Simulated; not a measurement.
# EuFe2P2: Hubbard U from linear response

Wanted: U for Eu and Fe in EuFe2P2 without fitting to experiment.

Program: an electronic-structure code. Level of theory: functionals named at each step; plane waves, U on orthogonalised atomic orbitals unless named otherwise, collinear spin, no spin–orbit coupling. Results are calculated unless marked as measured.

### 1. The structure

The structure is tetragonal, space group I4/mmm (No. 139). Conventional cell: a = 3.776 Å, b = 3.776 Å, c = 10.802 Å, α = 90.00°, β = 90.00°, γ = 90.00°. Nearest to Eu lie 10 P at 3.13 to 3.77 Å and 8 Fe at 3.30 Å and 4 Eu at 3.78 Å. Nearest to Fe lie 4 P at 2.17 Å and 4 Fe at 2.67 Å and 4 Eu at 3.30 Å. P has 4 Fe at 2.17 Å and 5 Eu at 3.13 to 3.77 Å and 9 P at 3.26 to 3.78 Å nearest. Farther neighbours are not listed.

The cell comes from a database of computed structures, and need not be the one that the compound takes in experiment.

### 2. The reference order

The response depends on the magnetic state, so a state is chosen first, with a typed U.

2 starts were run under PBE with U = 6.12 eV on Eu f, ortho-atomic projectors; the lowest per atom is taken, and its run is shown. Energies are taken at zero occupation width.

The input, input.yaml:

```yaml
crystal:
  lattice:
    - [-1.887986163, 1.887986163, 5.401146499]
    - [1.887986163, -1.887986163, 5.401146499]
    - [1.887986163, 1.887986163, -5.401146499]
  atoms:
    - { symbol: Eu, position: [0.0, 0.0, 0.0], spin: 7.0 }
    - { symbol: Fe, position: [0.75, 0.25, 0.5], spin: 2.8 }
    - { symbol: Fe, position: [0.25, 0.75, 0.5], spin: 2.8 }
    - { symbol: P, position: [0.65069117, 0.65069117, 0.0] }
    - { symbol: P, position: [0.34930883, 0.34930883, 0.0] }
magnetization:
  spin_polarized: true
kpoints:
  mp_grid: { grid: [11, 11, 11] }
hamiltonian:
  xc: pbe
  hubbard:
    sites: [{ species: Eu, l: f, u_eff: 6.12 }]
    projectors: ortho-atomic
scf:
  occupations: { method: fermi_dirac, width: 0.1 }
output:
  eigenvalues: true
```

Run with:

```sh
dft run input.yaml --threads 4 --pin off --max-ram 8192MiB --backend cpu --events-out ev --progress --plain --runs-dir out
```

Numbers of over 12 decimals in the logs are rounded to 6 here.

The program printed:

```text
basis.fft_grid_basis auto: the FFT boxes are laid along the combinations [[1, 0, 1], [0, 1, 1], [0, 0, 1]] of the cell's own vectors, 3.776, 3.776 and 6.025 Å long. The dense box has 27×27×45 points. Along the cell's own vectors, as sized, it would have 45×45×45, 2.78 times as many. Of the 16 symmetry operations that the crystal satisfies within crystal.symmetry.tolerance (time reversal apart; of a slab, those that k [...]
Engine: dft, aarch64-unknown-linux-gnu
Pseudopotentials: kind: paw
Pseudopotential: Eu, paw, valence charge 17, recommended cutoff 420 eV (normal), Eu.paw
Pseudopotential: Fe, paw, valence charge 16, recommended cutoff 420 eV (normal), Fe.paw
Pseudopotential: P, paw, valence charge 5, recommended cutoff 420 eV (normal), P.paw
Functional definition: PBE
  parameter kappa = 0.804
  parameter beta = 0.066725
  exchange = pbe_x(kappa = kappa, mu = beta*pi^2/3)
  correlation = pbe_c(beta = beta)
Crystal: 5 atoms, lattice volume = 77.009 Å³
Basis set: ecut = 420 eV, 1487 PW (Γ), FFT grids on a1+a3, a2+a3, a3
Bands: 43, of which v1, the nominal top of the filled ones, is band 30 counted from 1 (29 counted from 0)
Symmetry: 16 space group operations
Space group: I4/mmm (ITA 139), of the structure as read, at distance tolerance 4.3e-5 Å
Magnetic group: BNS 139.531 (UNI 1191), of the structure as read, at distance tolerance 4.3e-5 Å
k-points: 126 of 1331
Non-local potential: Eu, projectors of the file, l = 0: 3, l = 1: 2, l = 2: 2, l = 3: 3
Non-local potential: Fe, projectors of the file, l = 0: 3, l = 1: 2, l = 2: 3, l = 3: 1
[...]
Magnetization: 6.9572 μB (32.9786 up, 26.0214 down)
Absolute magnetization: 7.2595 μB (∫|ρ↑−ρ↓|, with the PAW one-centre terms)
Spin contamination: 0.1709 ħ² per cell (⟨S²⟩ above its minimum at these occupations)
Per-site moments (μB) at R_I (Å): [(6.885684, 1.289928), (-0.046169, 0.895734), (-0.046169, 0.895734), (-0.019173, 0.895734), (-0.019173, 0.895734)]
Free energy (F): -19242.893289 eV
Harris-Foulkes:  -19242.893289 eV  (|F-HF|=1.48e-9)
Internal energy: -19242.809269 eV  (E = F + TS)
E sigma→0 (E₀):  -19242.851279 eV
Entropy (-TS):   -0.084021 eV (-16.804 meV/atom)
Fermi energy:    14.681678 eV
--- Per-component energies (eV) ---
  E_band       = -423.713303
  E_kinetic    = 1219.255290
  E_local      = -7814.389477  (includes V_loc(G=0)·N_el)
  E_nonlocal   = 972.097887
  E_hartree    = 3346.425404
  E_xc         = -544.650869
  E_vxc        = -639.755391  (∫ρ·V_xc dr)
  E_hubbard    = 0.305496  (on-site DFT+U / exact-exchange correction)
  E_vhub       = -20.587258  (the Hubbard potential's part of the band-sum identity)
  E_paw        = -10258.297951  (= ΣΔE_a)
  E_vpaw       = -833.184718  (= ΣTr[D̂ρ^β])
  E_aug_tail   = 0.001813  (compensation charges beyond the density's cutoff)
  E_ewald      = -6163.556861
  E_smearing   = -0.084021  (= −TS)
  E_closure    = 0.000000  (closes the sum)
  Σ components = -19242.893289   (vs F -19242.893289, Δ=0.00e0)
--- Band table (eV; the first three rows and the last of 252) ---
  k-point 0 ↑: bands = [... 26 lower, 13.0717, 13.0717, 13.8678, 14.1050, 14.2121, 14.4778, 14.4778, 14.8405, ... 9 higher]
  k-point 1 ↑: bands = [... 26 lower, 13.0373, 13.0429, 13.9641, 13.9659, 14.1220, 14.3315, 14.3916, 14.8707, ... 9 higher]
  k-point 2 ↑: bands = [... 26 lower, 12.9851, 13.0798, 13.7600, 13.9120, 13.9963, 14.0646, 14.1398, 14.9244, ... 9 higher]
  k-point 125 ↓: bands = [... 26 lower, 15.4118, 15.6023, 16.7538, 17.5402, 17.8513, 19.1336, 19.7651, 19.8279, ... 9 higher]
Occupation matrices written to <dir>
[key lines of the parts left out:]
SCF converged after 20 iterations (11 of them in the search for the orbital order of the open f shells)
```

It took 71 s on 4 threads of Arm Neoverse N1, shared host; peak memory 0.99 GiB.

The column dr2 measures how far the density is from self-consistency, as an energy; F and HF (Harris–Foulkes) agree once it is small.

| start | atoms | final state | energy (meV an atom) |
| --- | --- | --- | --- |
| parallel +++ | 5 | ferromagnetic | 0.0 |
| compensated q=(0,0,1/2) +−+−+− | 10 | antiferromagnetic | 2.2 |

Spin moment in the sphere by atom:

| atom | spin moment in the sphere (μB) |
| --- | --- |
| Eu1 | 6.89 |
| Fe2 | -0.05 |
| Fe3 | -0.05 |
| P4 | -0.02 |
| P5 | -0.02 |

Spin density of the compensated q=(0,0,1/2) +−+−+− start:

Spin density in the ab plane at fractional z = 0.000, with atoms of Eu and P within 0.2 Å of it.

Values in units of 1e0 e/Å³, 9 rows by 16 columns, each cell a mean:
```
7.9 5.4 1.1 0.1 0.0 0.0 0.0 0.0 0.0 0.0 0.0 0.0 0.0 0.0 0.3 2.8
0.2 0.4 0.3 0.1 0.0 0.0 0.0 0.0 0.0 0.0 0.0 0.0 0.0 0.0 0.0 0.0
0.0 0.0 0.0 0.0 0.0 0.0 0.0 0.0 0.0 0.0 0.0 0.0 0.0 0.0 0.0 0.0
0.0 0.0 0.0 0.0 0.0 0.0 0.0 0.0 0.0 0.0 0.0 0.0 0.0 0.0 0.0 0.0
0.0 0.0 0.0 0.0 0.0 0.0 0.0 0.0 0.0 0.0 0.0 0.0 0.0 0.0 0.0 0.0
0.0 0.0 0.0 0.0 0.0 0.0 0.0 0.0 0.0 0.0 0.0 0.0 0.0 0.0 0.0 0.0
0.0 0.0 0.0 0.0 0.0 0.0 0.0 0.0 0.0 0.0 0.0 0.0 0.0 0.0 0.0 0.0
0.3 0.0 0.0 0.0 0.0 0.0 0.0 0.0 0.0 0.0 0.0 0.0 0.1 0.3 0.9 0.9
9.0 2.1 0.2 0.0 0.0 0.0 0.0 0.0 0.0 0.0 0.0 0.0 0.0 0.3 2.9 9.9
```
Columns run along a (6.0 Å), rows up along b (6.0 Å). Atoms in or near the plane, at fractional coordinates: Eu at (0.00, 0.00), P at (0.65, 0.65), P at (0.35, 0.35).

### 3. PBE

A run without U, to see what the plain functional makes of this start.

The input, input.yaml:

```yaml
crystal:
  lattice:
    - [-1.887986163, 1.887986163, 5.401146499]
    - [1.887986163, -1.887986163, 5.401146499]
    - [1.887986163, 1.887986163, -5.401146499]
  atoms:
    - { symbol: Eu, position: [0.0, 0.0, 0.0], spin: 7.6 }
    - { symbol: Fe, position: [0.75, 0.25, 0.5] }
    - { symbol: Fe, position: [0.25, 0.75, 0.5] }
    - { symbol: P, position: [0.65069117, 0.65069117, 0.0] }
    - { symbol: P, position: [0.34930883, 0.34930883, 0.0] }
magnetization:
  spin_polarized: true
kpoints:
  mp_grid: { grid: [12, 12, 12] }
hamiltonian:
  xc: pbe
scf:
  occupations: { method: fermi_dirac, width: 0.1 }
output:
  eigenvalues: true
```

The program printed:

```text
Warning: where an SCF of this run starts from atoms to list the orders of its open shells, Eu (site 0, from 0) starts with 6.32 μB on its 4f shell and 0.68 μB on its 5d shell, in the place of the 7.60 μB that the deck gives it: its open shells can hold no more by Hund's first rule. To start from spheres of the given moment, type scf.initial_density.shell_occupations: []
[...]
Crystal: 5 atoms, lattice volume = 77.009 Å³
Basis set: ecut = 420 eV, 1487 PW (Γ), FFT grids on a1+a3, a2+a3, a3
Bands: 40, of which v1, the nominal top of the filled ones, is band 30 counted from 1 (29 counted from 0)
Symmetry: 16 space group operations
[...]
k-points: 163 of 1728
[...]
Starting moments: Σ|m| = 7.6 μB on 1 of 5 sites
[...]
SCF iter   1: F=—  HF=-19240.579719 eV  |F-HF|=—  |Δ(HF+E_count)|=         —  Δρ=4.36e-2 (↑4.36e-2 ↓3.66e-2)  dr2=3.03e0  dr2_m=2.09e-1  M=6.517 μB ∫|m|=6.879 μB  β_m=0.30  ethr=3.10e-3  ⟨swp⟩=6.7  Hψ=53242  notcnv=0
[...]
SCF iter  15: F=-19243.492667 eV  HF=-19243.492667 eV  |F-HF|=1.58e-8  |Δ(HF+E_count)|=   1.37e-9  Δρ=4.44e-6 (↑4.44e-6 ↓3.70e-7)  dr2=1.55e-8  dr2_m=3.42e-9  M=6.769 μB ∫|m|=7.067 μB  ethr=1.25e-11  ⟨swp⟩=6.8  Hψ=46244  notcnv=0
SCF 1 converged in 15 iterations: F = -19243.492667 eV  dr2 = 1.55e-8
[...]
SCF converged after 15 iterations
Magnetization: 6.7685 μB (32.8843 up, 26.1157 down)
Absolute magnetization: 7.0667 μB (∫|ρ↑−ρ↓|, with the PAW one-centre terms)
[...]
Per-site moments (μB) at R_I (Å): [(6.663849, 1.289928), (-0.043710, 0.895734), (-0.043710, 0.895734), (-0.020124, 0.895734), (-0.020124, 0.895734)]
Free energy (F): -19243.492667 eV
[...]
Internal energy: -19243.356442 eV  (E = F + TS)
E sigma→0 (E₀):  -19243.424555 eV
Entropy (-TS):   -0.136225 eV (-27.245 meV/atom)
Fermi energy:    14.814348 eV
[...]
--- Band table (eV; the first three rows and the last of 326) ---
  k-point 0 ↑: bands = [... 26 lower, 14.3067, 14.3143, 14.4101, 14.4101, 14.5386, 14.5386, 14.6105, 14.6921, ... 6 higher]
  k-point 1 ↑: bands = [... 26 lower, 14.2854, 14.3208, 14.3974, 14.4281, 14.4303, 14.4581, 14.6185, 14.7163, ... 6 higher]
  k-point 2 ↑: bands = [... 26 lower, 14.2661, 14.3082, 14.3319, 14.3944, 14.4026, 14.5086, 14.5293, 14.8128, ... 6 higher]
  k-point 162 ↓: bands = [... 26 lower, 15.3950, 15.6904, 16.5209, 17.8636, 17.8636, 18.2272, 18.6730, 18.6730, ... 6 higher]
```

Wall time 47 s (4 threads); peak memory 0.94 GiB; 2.9 min of CPU time.

Numbers from this step:

| Property | Result |
| --- | --- |
| magnetization | 6.769 μB |
| final state | ferromagnetic |
| largest moment | 6.664 μB |

[end of part 1 of 2]

[Logs and program files are shortened in this print: banners, set-up blocks, solver, clock and traceback lines can be left out without a mark of their own.]

[Logs are printed without paths, hosts, clocks, repeated set-up lines and the standing remarks that a program may print on its own settings, such as how far it seeks lower states.]

[Hosts, paths, dates, database ids (printed as entryN), source tags and the programs' standing remarks are cut or masked in the printed files.]

[Where a cell is said to come from a database of computed structures, the database is the Materials Project.]
